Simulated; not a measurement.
# Dielectric function and optical constants of CdI2

What colour and refractive index does CdI2 have at this level of theory? The cell comes from an older database entry, whose edges can differ from later determinations, mostly by under a per cent.

Method: DFT, PBE, plane-wave PAW, default files, scalar-relativistic, independent-particle optical response without local fields.

## 1. The starting structure

It takes space group P-3m1 (No. 164, trigonal). The conventional cell has a = 4.244 Å, b = 4.244 Å, c = 6.859 Å, α = 90.00°, β = 90.00°, γ = 120.00°. Nearest to I lie 3 Cd at 2.99 Å. Cd has 6 I at 2.99 Å nearest. Farther neighbours and most contacts between anions are not listed.

## 2. Ground state and bands

The self-consistent density comes first; it also tells whether there is a gap, which decides the occupations and the need for a Drude term.

This step: DFT, PBE, plane-wave PAW, default files, scalar-relativistic, ground state.

Contents of input.yaml:

```yaml
crystal:
  lattice:
    - [4.244, 0.0, 0.0]
    - [-2.122, 3.6754118137, 0.0]
    - [0.0, 0.0, 6.859]
  atoms:
    - { symbol: I, position: [0.6666666667, 0.3333333333, 0.7508] }
    - { symbol: I, position: [0.3333333333, 0.6666666667, 0.2492] }
    - { symbol: Cd, position: [0.0, 0.0, 0.0] }
kpoints:
  mp_grid: { grid: [6, 6, 4] }
  band_path:
    path:
      - [[0.0, 0.0, 0.0], [0.5, 0.0, 0.0], [0.33333333, 0.33333333, 0.0], [0.0, 0.0, 0.0], [0.0, 0.0, 0.5], [0.5, 0.0, 0.5], [0.33333333, 0.33333333, 0.5], [0.0, 0.0, 0.5]]
      - [[0.5, 0.0, 0.5], [0.5, 0.0, 0.0]]
      - [[0.33333333, 0.33333333, 0.0], [0.33333333, 0.33333333, 0.5]]
    npoints: 6
scf:
  occupations: { method: fermi_dirac, width: 0.05 }
  n_extra_bands: 7
hamiltonian:
  xc: pbe
  pseudopotentials: { kind: paw }
output:
  forces: true
  stress: true
  populations: true
  write_bands: true
  write_density: true
  write_potential: true
  elf: true
  volumetric_format: npy
```

Launch:

```bash
$ dft run input.yaml --threads 4 --pin off --max-ram 8192MiB --backend cpu --events-out ev --progress --plain --runs-dir out
```

Numbers of over 12 decimals in the logs are rounded to 6 here.

Log:

```text
scf.n_extra_bands = 7 over 27 filled bands (N_el = 54.0): the run solves 34 bands
Engine: dft, x86_64-unknown-linux-gnu
Pseudopotentials: kind: paw
Pseudopotential: I, paw, valence charge 17, recommended cutoff 420 eV (normal), I.paw
Pseudopotential: Cd, paw, valence charge 20, recommended cutoff 420 eV (normal), Cd.paw
Functional definition: PBE
  parameter kappa = 0.804
  parameter beta = 0.066725
  exchange = pbe_x(kappa = kappa, mu = beta*pi^2/3)
  correlation = pbe_c(beta = beta)
Crystal: 3 atoms, lattice volume = 106.990 Å³
Basis set: ecut = 420 eV, 2081 PW (Γ), exchange–correlation on 60×60×96 points (8 copies of the dense FFT grid, shifted against one another)
Bands: 34, of which v1, the nominal top of the filled ones, is band 27 counted from 1 (26 counted from 0)
Symmetry: 12 space group operations
Space group: P-3m1 (ITA 164), of the structure as read, at distance tolerance 4.7e-5 Å
k-points: 24 of 144
Non-local potential: I, projectors of the file, l = 0: 2, l = 1: 2, l = 2: 2, l = 3: 2
Non-local potential: Cd, projectors of the file, l = 0: 3, l = 1: 2, l = 2: 2, l = 3: 1
PAW form: soft (Blöchl's): semilocal exchange-correlation on the pseudo side does not see the compensation charge
PAW one-centre angular grid: I, 590 points (default); XC on 64 Gauss nodes
PAW one-centre angular grid: Cd, 590 points (default); XC on 64 Gauss nodes
Initial density: superposition of atomic densities (neutral atoms: chi_scale 0, normalization atom), corrected by the library's trained network
Initial wavefunctions: pseudopotential atomic-orbital guess
Functional: x = pbe(κ = 0.804, μ = 0.219515), c = pbe(β = 0.066725)
SCF iter   1: F=—  HF=-23281.987739 eV  |F-HF|=—  |Δ(HF+E_count)|=         —  Δρ=5.93e-4  dr2=3.65e-4  ethr=1.77e-3  ⟨swp⟩=7.8  Hψ=3874  notcnv=0  defer=15
preconditioner: auto → Resta (q_TF=auto, 2.434 Å⁻¹)  ε∞=3.3  [insulator: Δε(μ)=2.397 eV  Ē_g=12.039 eV  σ=0.050 eV  W_gap=1.00  n_scr=22 (ndim 8)  ℏωp=18.3 eV  f_vac=0.132  D(μ)=0.00/eV (n_scr^D=0)  ε∞_Penn≈3.3]
SCF iter   2: F=—  HF=-23281.987985 eV  |F-HF|=—  |Δ(HF+E_count)|=   2.46e-4  Δρ=3.94e-4  dr2=3.70e-4  ethr=6.76e-7  ⟨swp⟩=3.0  Hψ=1844  notcnv=0  defer=29
SCF iter   3: F=—  HF=-23281.988048 eV  |F-HF|=—  |Δ(HF+E_count)|=   6.33e-5  Δρ=1.70e-4  dr2=2.60e-5  ethr=6.76e-7  ⟨swp⟩=2.0  Hψ=912  notcnv=0  defer=29
SCF iter   4: F=—  HF=-23281.988063 eV  |F-HF|=—  |Δ(HF+E_count)|=   1.50e-5  Δρ=5.81e-5  dr2=5.07e-6  ethr=4.81e-8  ⟨swp⟩=2.0  Hψ=1317  notcnv=0  defer=29
SCF iter   5: F=—  HF=-23281.988072 eV  |F-HF|=—  |Δ(HF+E_count)|=   9.23e-6  Δρ=2.15e-5  dr2=1.23e-6  ethr=9.39e-9  ⟨swp⟩=3.0  Hψ=1584  notcnv=0  defer=29
SCF iter   6: F=—  HF=-23281.988073 eV  |F-HF|=—  |Δ(HF+E_count)|=   9.81e-7  Δρ=1.30e-5  dr2=2.74e-7  ethr=2.28e-9  ⟨swp⟩=2.3  Hψ=1068  notcnv=0  defer=29
SCF iter   7: F=-23281.988073 eV  HF=-23281.988073 eV  |F-HF|=4.96e-8  |Δ(HF+E_count)|=   6.84e-8  Δρ=5.14e-6  dr2=8.11e-8  ethr=1.85e-10  ⟨swp⟩=15.1  Hψ=5746  notcnv=0
SCF 1 converged in 7 iterations: F = -23281.988073 eV  dr2 = 8.11e-8
  greatest PAW one-centre occupation: 1.000 electrons in one spin orbital (limit 2), on the Cd atom at site 2 (counted from 0), in its partial waves of l = 0
NSCF: frozen V_eff on 57 k-points
SCF converged after 7 iterations
Free energy (F): -23281.988073 eV
Harris-Foulkes:  -23281.988073 eV  (|F-HF|=4.96e-8)
Internal energy: -23281.988073 eV  (E = F + TS)
E sigma→0 (E₀):  -23281.988073 eV
Fermi energy:    7.461982 eV
--- Per-component energies (eV) ---
  E_band       = -1256.916532
  E_kinetic    = 882.395907
  E_local      = -8376.977733  (includes V_loc(G=0)·N_el)
  E_nonlocal   = -147.312682
  E_hartree    = 4118.673373
  E_xc         = -432.299072
  E_vxc        = -478.048349  (∫ρ·V_xc dr)
  E_paw        = -13716.484270  (= ΣΔE_a)
  E_vpaw       = -1374.325945  (= ΣTr[D̂ρ^β])
  E_aug_tail   = 0.000027  (compensation charges beyond the density's cutoff)
  E_ewald      = -5609.983623
  E_smearing   = -0.000000  (= −TS)
  E_closure    = 0.000000  (closes the sum)
  Σ components = -23281.988073   (vs F -23281.988073, Δ=0.00e0)
--- Forces (eV/Å), atoms counted from 1 ---
  atom   1  I      0.00000000    -0.00000000    -0.12196959
  atom   2  I     -0.00000000     0.00000000     0.12196959
  atom   3  Cd     0.00000000    -0.00000000     0.00000000
  max |Σ_I F_I| component: 4.63e-18 eV/Å
--- Stress (GPa, compression-positive) ---
        1.860298       0.000000      -0.000000
        0.000000       1.860298       0.000000
        0.000000       0.000000       1.871356
  P = ⅓ Tr σ = 1.8640 GPa (18.640 kbar)
--- Band table (eV; the first three rows and the last of 24) ---
  k-point 0: bands = [... 23 lower, 5.9266, 6.0820, 6.0820, 6.1020, 8.7331, 10.7001, 12.5852, 12.5852, ... 3 higher]
  k-point 1: bands = [... 23 lower, 5.8503, 5.8503, 6.1699, 6.1699, 9.3352, 10.7361, 12.4776, 12.4776, ... 3 higher]
  k-point 2: bands = [... 23 lower, 5.8032, 5.8032, 6.2287, 6.2287, 9.8593, 10.7469, 12.3793, 12.3793, ... 3 higher]
  k-point 23: bands = [... 23 lower, 3.5779, 3.9497, 5.9733, 5.9733, 9.7180, 11.7865, 11.7865, 13.3421, ... 3 higher]
--- Löwdin populations: 3 sites ---
  site symbol       q [e]
     0      I     17.4695
     1      I     17.4695
     2     Cd     18.8196
  spilling = 0.004472 (of n_electrons = 54.000000)
```

Wall time 1.7 s (4 threads of Intel Xeon Platinum 8559C (Emerald Rapids), shared host); peak memory 0.51 GiB.

This step gave:

| Property | Result |
| --- | --- |
| free energy | -23281.9881 eV |
| Fermi energy | 7.462 eV |
| gap by band count | 2.400 eV |
| electrons | 54 |
| symmetry operations | 12 |
| pressure | 1.864 GPa |
| gap on the k-mesh | 2.400 eV |
| volume | 107.0 Å³ |
| gap on the path | 2.398 eV |
| least direct gap on the path | 2.631 eV |

There is a gap, 2.40 eV on the path, so no carriers' term is needed. The cell is left with a pressure of 1.9 GPa and forces up to 0.12 eV/Å, as it stands unrelaxed at this level.

The electronic bands at the labelled points (eV, zero at the Fermi level; v1 is the highest filled band, c1 the lowest empty one):

```
    point     v4     v3     v2     v1    c1    c2    c3    c4
        Γ  -1.53  -1.38  -1.38  -1.36  1.27  3.24  5.12  5.12
  halfway  -2.66  -2.28  -1.41  -1.27  2.12  3.90  5.13  5.52
        M  -3.21  -2.75  -1.93  -1.35  1.45  3.79  4.73  5.30
  halfway  -3.12  -3.08  -2.01  -1.98  1.57  4.78  5.07  5.64
        K  -3.40  -3.16  -2.31  -2.31  1.48  5.82  5.82  6.21
  halfway  -3.22  -1.96  -1.95  -1.37  2.16  4.55  5.04  5.49
        Γ  -1.53  -1.38  -1.38  -1.36  1.27  3.24  5.12  5.12
  halfway  -1.61  -1.61  -1.29  -1.29  1.87  3.27  5.02  5.02
        A  -1.66  -1.66  -1.23  -1.23  2.40  3.29  4.92  4.92
  halfway  -2.35  -2.12  -2.10  -1.48  1.90  4.26  5.28  5.76
        L  -2.55  -2.44  -1.72  -1.67  1.17  3.72  4.62  5.42
  halfway  -3.28  -2.90  -1.63  -1.51  1.76  4.10  4.92  5.30
        H  -3.88  -3.51  -1.49  -1.49  2.26  4.33  4.33  5.88
  halfway  -2.70  -2.42  -1.81  -1.69  2.08  4.56  5.31  5.38
        A  -1.66  -1.66  -1.23  -1.23  2.40  3.29  4.92  4.92
jump to L  -2.55  -2.44  -1.72  -1.67  1.17  3.72  4.62  5.42
  halfway  -2.88  -2.66  -1.72  -1.50  1.23  3.80  5.15  5.35
        M  -3.21  -2.75  -1.93  -1.35  1.45  3.79  4.73  5.30
jump to K  -3.40  -3.16  -2.31  -2.31  1.48  5.82  5.82  6.21
  halfway  -3.69  -3.33  -1.86  -1.86  1.84  4.95  4.95  6.15
        H  -3.88  -3.51  -1.49  -1.49  2.26  4.33  4.33  5.88
```

Electrostatic potential energy in the ac plane at fractional y = 0.000, with atoms of Cd within 0.2 Å of it. With pseudopotentials it is smooth inside the atoms' cores, unlike the true potential.

Values in eV, 22 rows by 14 columns, each cell a mean:
```
-19 -19 -15  -4   6   9  10  11  10   8   3  -8 -17 -19
-18 -16 -10   1   7   9  10  10  10   9   6  -3 -13 -17
 -9  -6   1   6   8   9   9   9   9   9   8   5  -2  -8
  4   5   7   8   9   8   7   7   7   8   9   8   6   4
  9   9   9  10   9   7   5   5   6   8   9  10   9   9
 11  11  11  10   9   7   5   4   6   8  10  11  11  11
 11  11  11  11  10   8   7   6   7   9  10  11  11  11
 12  12  12  11  11  10   9   9   9  10  11  11  12  12
 12  12  12  12  11  11  10  10  11  11  12  12  12  12
 12  12  12  12  12  12  11  11  11  12  12  12  12  12
 12  12  12  12  12  12  12  12  12  12  12  12  12  12
 12  12  12  12  12  12  12  12  12  12  12  12  12  12
 12  12  12  12  12  11  11  11  11  11  12  12  12  12
 12  12  12  11  11  10  10   9  10  10  11  12  12  12
 12  12  11  11  10   9   8   7   8   9  10  11  12  12
 11  11  11  10   9   7   6   5   6   8  10  11  11  11
 10  10  10  10   9   7   5   4   6   8   9  10  10  10
  6   7   8   9   9   8   7   6   7   8   9   9   8   7
 -4  -1   4   7   9   9   8   8   8   9   8   6   2  -2
-16 -14  -6   3   8   9  10  10  10   9   7   0 -10 -15
-19 -19 -14  -2   6   9  10  10  10   8   4  -7 -16 -19
-19 -19 -16  -5   5   9  10  11  10   8   3 -10 -18 -19
```
Atoms in or near the plane, at fractional coordinates: Cd at (0.00, 0.00).

Valence density in the ac plane at fractional y = 0.000, with atoms of Cd within 0.2 Å of it. It is the smooth field of the valence electrons, not physical close to the nuclei.

Values in e/Å³, 22 rows by 14 columns, each cell a mean:
```
18 12  3  1  0  0  0  0  0  0  0  1  6 14
 7  5  1  0  0  0  0  0  0  0  0  1  2  6
 1  1  0  0  0  0  0  0  0  0  0  0  1  1
 0  0  0  0  0  0  0  0  0  0  0  0  0  0
 0  0  0  0  0  0  0  0  0  0  0  0  0  0
 0  0  0  0  0  0  0  0  0  0  0  0  0  0
 0  0  0  0  0  0  0  0  0  0  0  0  0  0
 0  0  0  0  0  0  0  0  0  0  0  0  0  0
 0  0  0  0  0  0  0  0  0  0  0  0  0  0
 0  0  0  0  0  0  0  0  0  0  0  0  0  0
 0  0  0  0  0  0  0  0  0  0  0  0  0  0
 0  0  0  0  0  0  0  0  0  0  0  0  0  0
 0  0  0  0  0  0  0  0  0  0  0  0  0  0
 0  0  0  0  0  0  0  0  0  0  0  0  0  0
 0  0  0  0  0  0  0  0  0  0  0  0  0  0
 0  0  0  0  0  0  0  0  0  0  0  0  0  0
 0  0  0  0  0  0  0  0  0  0  0  0  0  0
 0  0  0  0  0  0  0  0  0  0  0  0  0  0
 1  1  0  0  0  0  0  0  0  0  0  0  0  1
 4  3  1  0  0  0  0  0  0  0  0  0  1  3
14  9  3  1  0  0  0  0  0  0  0  1  5 11
24 15  4  1  0  0  0  0  0  0  0  1  8 19
```
Atoms in or near the plane, at fractional coordinates: Cd at (0.00, 0.00).

(Part 1 of 3 ends here.)

[Logs are printed without paths, hosts, clocks, repeated set-up lines and the standing remarks that a program may print on its own settings, such as how far it seeks lower states.]

[Hosts, paths, dates, database ids (printed as entryN), source tags and the programs' standing remarks are cut or masked in the printed files.]
